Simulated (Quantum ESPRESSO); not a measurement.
# Angle-resolved view of the (001) face of In (6-atom slab), part 6 of 6

Wanted: the bands by layer, the work function or ionisation potential, and valence spectra of the (001) face of In (6-atom slab). Spin–orbit coupling is left out of the bands unless a step names it.

Quantum ESPRESSO 7.5; DFT, PBEsol, plane waves, ultrasoft GBRV pseudopotentials, scalar-relativistic.

So far, work function, upper face (eV): step 5 (planar potential and vacuum level) 3.94.

### Step 7. Bands by layer (continued)

A(k,E), total over k along the path and E. Zero: Fermi level.

Ten even steps from '_' (0.0 eV⁻¹) to '@' (8.8 eV⁻¹), each cell a mean:
```
++==..--::::..::--::________....____......--::______==::..++
--..::..::..::::::____________..::::__....__________..==----
__..--==----::--______________........________________--::__
::--==::----==--....____________..____::..____..------__----
..============______..............__......------..__..--....
..--::::..::..__________________..::..__..________..--++==..
--::__..::..__..________________......__________..--..::**--
==....::..______..______________..::..::..__..--::__..::::++
@@##++--..________....______....__..::....----..__..::__::@@
++==--::....__________......________......______..::____--++
......__..__..______________________..::..____::--____::==::
__......__..__....______________....__....----::____::----__
__......__..______....______......__..__..________::::==..__
____......__..________........______..::______..--::--::____
____....______..__________________..__::::------..==--______
____........____..______________..____::--....::==--________
______....__..____......____....____..__::--====--__________
______......__..______......______..__..::====::____________
________..__..__..______________..__..__..__________________
________......____..__________....__....____________________
__________......____..........____......____________________
____________..__..______________..__::______________________
```
Columns: k along the path (Å⁻¹) from 0 to 3.30; rows upwards: E (eV) from -7.7 to 2.34.

A(k,E), top over k along the path and E. Zero: Fermi level.

Ten even steps from '_' (0.00 eV⁻¹) to '@' (3.14 eV⁻¹), each cell a mean:
```
++==::--::::..----::________....____......--::______--::..++
::..::..::..::::::____________..::::__....____________==----
__..--==----::--______________........________________--::__
::--==::----==::....____________..____::..____..::--::__::::
..--------==--______..............__......------..__..::....
..--::....::..__________________..::..__..________..--++--..
--::__..::..__..________________......__________..--..::++--
==....::..______..______________..::..::..__..----__..::::++
@@##==::..________....______....__..::....----..__..::__::@@
==----::....__________......________..__..______..::____--++
......__..__..______________________..::..____::::____::==..
__......__..__....______________....__....----..____::----__
__....____..______....______....____..____________::::==____
____......__..________........______::::______..--::--..____
____..________..__________________..__::::::----..==--______
______..__..____..______________..____..::....::==--________
______....__..____......__......____..__::======::__________
________....__..______......______..__....----..____________
________..______..______________..__..__..__________________
__________..______..__________..______..____________________
__________......____..........____......____________________
____________..__..______________..__::______________________
```
Columns: k along the path (Å⁻¹) from 0 to 3.30; rows upwards: E (eV) from -7.7 to 2.34.

A(k,E), middle over k along the path and E. Zero: Fermi level.

Values in eV⁻¹, 12 rows by 16 columns, each cell a mean:
```
1.06 0.52 0.65 0.60 0.70 0.14 0.10 0.21 0.49 0.36 0.32 0.46 0.16 0.09 0.91 1.02
0.39 0.98 0.82 0.66 0.44 0.05 0.02 0.03 0.32 0.30 0.27 0.06 0.10 0.58 0.73 0.52
0.90 1.34 1.15 1.07 0.23 0.25 0.25 0.26 0.40 0.34 0.35 0.64 0.65 0.25 0.77 0.60
0.97 0.34 0.52 0.28 0.20 0.03 0.02 0.02 0.23 0.52 0.23 0.10 0.12 0.42 0.79 1.29
1.74 1.06 0.53 0.05 0.15 0.26 0.13 0.21 0.26 0.59 0.47 0.44 0.41 0.36 0.52 1.52
1.23 0.59 0.30 0.34 0.05 0.06 0.19 0.11 0.03 0.17 0.53 0.17 0.48 0.60 0.43 1.21
0.36 0.41 0.20 0.14 0.31 0.17 0.05 0.09 0.29 0.41 0.39 0.75 0.44 0.36 0.90 0.46
0.07 0.43 0.26 0.19 0.08 0.18 0.28 0.25 0.07 0.22 0.47 0.34 0.67 0.71 0.87 0.04
0.02 0.32 0.35 0.19 0.22 0.13 0.04 0.07 0.24 0.14 0.63 0.68 0.57 1.11 0.12 0.02
0.01 0.18 0.41 0.33 0.13 0.17 0.27 0.23 0.07 0.29 0.40 1.17 1.01 0.15 0.02 0.01
0.01 0.02 0.37 0.32 0.31 0.20 0.05 0.11 0.34 0.31 0.43 0.14 0.05 0.02 0.01 0.01
0.00 0.01 0.13 0.38 0.35 0.24 0.35 0.30 0.29 0.33 0.31 0.02 0.02 0.01 0.01 0.00
```
Columns: k along the path (Å⁻¹) from 0 to 3.30; rows upwards: E (eV) from -7.7 to 2.34.

Peaks of A(k,E) at the labelled points: for each region the eleven nearest the zero at most, each over 6 % of that point's highest, and the highest may be left out; weight and spread sum the levels within three half widths or 0.3 eV, so near peaks share levels. Peaks of the spectral function, the first 40 of 60 rows:

| point | weight on | E (eV) | A (1/eV) | weight near the peak | rms spread of levels (eV) |
| --- | --- | --- | --- | --- | --- |
| M | total | -2.08 | 7.517 | 2 | 0 |
| M | total | -1.58 | 14.95 | 6 | 0.086 |
| M | total | -1.22 | 7.769 | 2 | 0 |
| M | total | -0.5 | 6.734 | 2 | 0 |
| M | total | 0.62 | 6.555 | 2 | 0 |
| M | total | 1.9 | 7.657 | 4 | 0.105 |
| M | total | 2.1 | 7.709 | 4 | 0.105 |
| M | top | -2.08 | 1.973 | 0.502 | 0 |
| M | top | -1.58 | 5.569 | 2.07 | 0.078 |
| M | top | -1.22 | 3.039 | 0.8 | 0 |
| M | top | -0.5 | 2.118 | 0.624 | 0 |
| M | top | 0.62 | 2.088 | 0.636 | 0 |
| M | top | 1.92 | 2.228 | 1.364 | 0.102 |
| M | top | 2.1 | 3.026 | 1.364 | 0.102 |
| M | middle | -2.08 | 3.571 | 0.996 | 0 |
| M | middle | -1.74 | 4.069 | 1.86 | 0.092 |
| M | middle | -1.58 | 3.811 | 1.86 | 0.092 |
| M | middle | -1.22 | 1.692 | 0.4 | 0 |
| M | middle | -0.5 | 2.498 | 0.752 | 0 |
| M | middle | 0.62 | 2.38 | 0.728 | 0 |
| M | middle | 1.9 | 3.253 | 1.272 | 0.091 |
| Γ | total | -7.18 | 3.199 | 1 | 0 |
| Γ | total | -5.52 | 3.198 | 1 | 0 |
| Γ | total | -3.76 | 3.207 | 1 | 0 |
| Γ | total | -1.9 | 3.206 | 1 | 0 |
| Γ | total | 0.28 | 3.199 | 1 | 0 |
| Γ | total | 2.42 | 3.218 | 1 | 0 |
| Γ | top | -7.18 | 1.04 | 0.325 | 0 |
| Γ | top | -5.52 | 1.179 | 0.369 | 0 |
| Γ | top | -3.76 | 1.142 | 0.356 | 0 |
| Γ | top | -1.9 | 1.162 | 0.363 | 0 |
| Γ | top | 0.28 | 1.203 | 0.376 | 0 |
| Γ | top | 2.42 | 1.186 | 0.371 | 0 |
| Γ | middle | -7.18 | 1.118 | 0.35 | 0 |
| Γ | middle | -5.52 | 0.839 | 0.262 | 0 |
| Γ | middle | -3.76 | 0.923 | 0.288 | 0 |
| Γ | middle | -1.9 | 0.879 | 0.274 | 0 |
| Γ | middle | 0.28 | 0.781 | 0.245 | 0 |
| Γ | middle | 2.42 | 0.657 | 0.206 | 0 |
| X | total | -5.76 | 6.744 | 2 | 0 |

States with weight above 0.08 nearest the zero at M of the zone, within the window kept, -8.0 to 2.4 eV (levels that the program groups as degenerate share a row):

| E (eV) | weight, total | weight, top | weight, middle |
| --- | --- | --- | --- |
| -2.08 | 2.00 | 0.50 | 1.00 |
| -1.75 | 2.00 | 0.52 | 0.96 |
| -1.58 | 2.00 | 0.85 | 0.29 |
| -1.56 | 2.00 | 0.70 | 0.60 |
| -1.22 | 2.00 | 0.80 | 0.40 |
| -0.50 | 2.00 | 0.62 | 0.75 |
| 0.62 | 2.00 | 0.64 | 0.73 |
| 1.90 | 2.00 | 0.52 | 0.95 |
| 2.11 | 2.00 | 0.84 | 0.32 |

States with weight above 0.08 nearest the zero at Γ of the zone, within the window kept, -8.0 to 2.4 eV (levels that the program groups as degenerate share a row):

| E (eV) | weight, total | weight, top | weight, middle |
| --- | --- | --- | --- |
| -7.18 | 1.00 | 0.33 | 0.35 |
| -5.51 | 1.00 | 0.37 | 0.26 |
| -3.76 | 1.00 | 0.36 | 0.29 |
| -1.90 | 1.00 | 0.36 | 0.27 |
| 0.28 | 1.00 | 0.38 | 0.24 |
| 2.41 | 1.00 | 0.37 | 0.21 |

States with weight above 0.08 nearest the zero at X of the zone, within the window kept, -8.0 to 2.4 eV (levels that the program groups as degenerate share a row):

| E (eV) | weight, total | weight, top | weight, middle |
| --- | --- | --- | --- |
| -5.76 | 2.00 | 0.50 | 1.00 |
| -5.33 | 2.00 | 0.85 | 0.29 |
| -4.45 | 2.00 | 0.64 | 0.73 |
| -2.98 | 2.00 | 0.62 | 0.77 |
| -1.49 | 2.00 | 0.78 | 0.43 |
| 0.20 | 2.00 | 0.67 | 0.66 |
| 2.29 | 2.00 | 0.71 | 0.58 |

### Step 8. What came out

```json
{
 "work function": "3.94 eV"
}
```

What this shows: The Fermi level of the (001) face of In (6-atom slab) lies 3.94 eV below the vacuum. No level with weight over 0.3 between −3.0 and 2.4 eV at the labelled points has over 36 % of its weight in the top region and under 6 % in the middle, the test used here for a surface state; levels near these limits can still be surface states of a thicker slab. At 21.2 eV the valence spectrum has its highest listed peaks within 10.8 eV at 0.6 eV (In 5p), 1.0 eV (In 5p), 1.5 eV (In 5p), 2.6 eV (In 5p) and 5.3 eV (In 5p). At 1486.7 eV the valence spectrum has its highest listed peaks within 13 eV at 3.0 eV (In 5s), 3.7 eV (In 5s), 4.0 eV (In 5s), 4.4 eV (In 5s) and 5.3 eV (In 5s), and the deeper In 4d line at 14.5 eV is higher still (without the spin–orbit splitting that a measurement shows). The shell named is the one with most of the intensity, cross sections included, not always the one with most states there. In the main run, from 1486.7 eV towards hard X-rays the In 5s share grows by 14 points, as its cross section falls more slowly with photon energy than those of the shells it gains on. Semilocal functionals put filled localised shells such as In 4d too near the top of the filled states. Small or evenly spaced maxima in the DOS and spectra can be ripples of the k-mesh or the slab's few quantum-well levels. Spin–orbit coupling is left out, which matters for the heavy atoms here. The slab's own atoms span 11.8 Å, so bulk bands appear as a few quantum-well levels, and states of the two faces can mix.

Wall times in the study that this comes from, which may hold more runs than are used here (PBEsol, In, cutoff 544.2 eV), on shared hosts:

| program | run | atoms | k-mesh | hardware | wall time |
| --- | --- | --- | --- | --- | --- |
| Quantum ESPRESSO's pw.x | SCF | 1 | 10×10×10 | 4 MPI ranks of AMD EPYC 9R45 (Zen 5) | 2.3 s |
| Quantum ESPRESSO's pw.x | relaxation of atoms | 6 | 10×10×1 | 4 MPI ranks of AMD EPYC 9R45 (Zen 5) | 7.8 min |
| Quantum ESPRESSO's pw.x | SCF | 6 | 12×12×1 | 4 MPI ranks of AMD EPYC 9R45 (Zen 5) | 46 s |
| Quantum ESPRESSO's pp.x and average.x | post-processing | 6 | 12×12×1 | 1 thread of AMD EPYC 9R45 (Zen 5) | 2.1 s |
| Quantum ESPRESSO's projwfc.x | projections | 6 | 12×12×1 | 4 MPI ranks of AMD EPYC 9R45 (Zen 5) | 1.4 s |
| Quantum ESPRESSO's pw.x | bands at fixed density | 6 | – | 4 MPI ranks of AMD EPYC 9R45 (Zen 5) | 30 s |

Each time is that of one step. Some steps read the files of earlier runs, which need not all be listed here.

[Logs are printed without paths, hosts, clocks, repeated set-up lines and the standing remarks that a program may print on its own settings, such as how far it seeks lower states.]

[Hosts, paths, dates, database ids (printed as entryN), source tags and the programs' standing remarks are cut or masked in the printed files.]

[Maps of the electrostatic potential energy from the unnamed code leave out the sawtooth potential of an applied field or a dipole correction, so their vacuum need not be flat; work functions include it.]
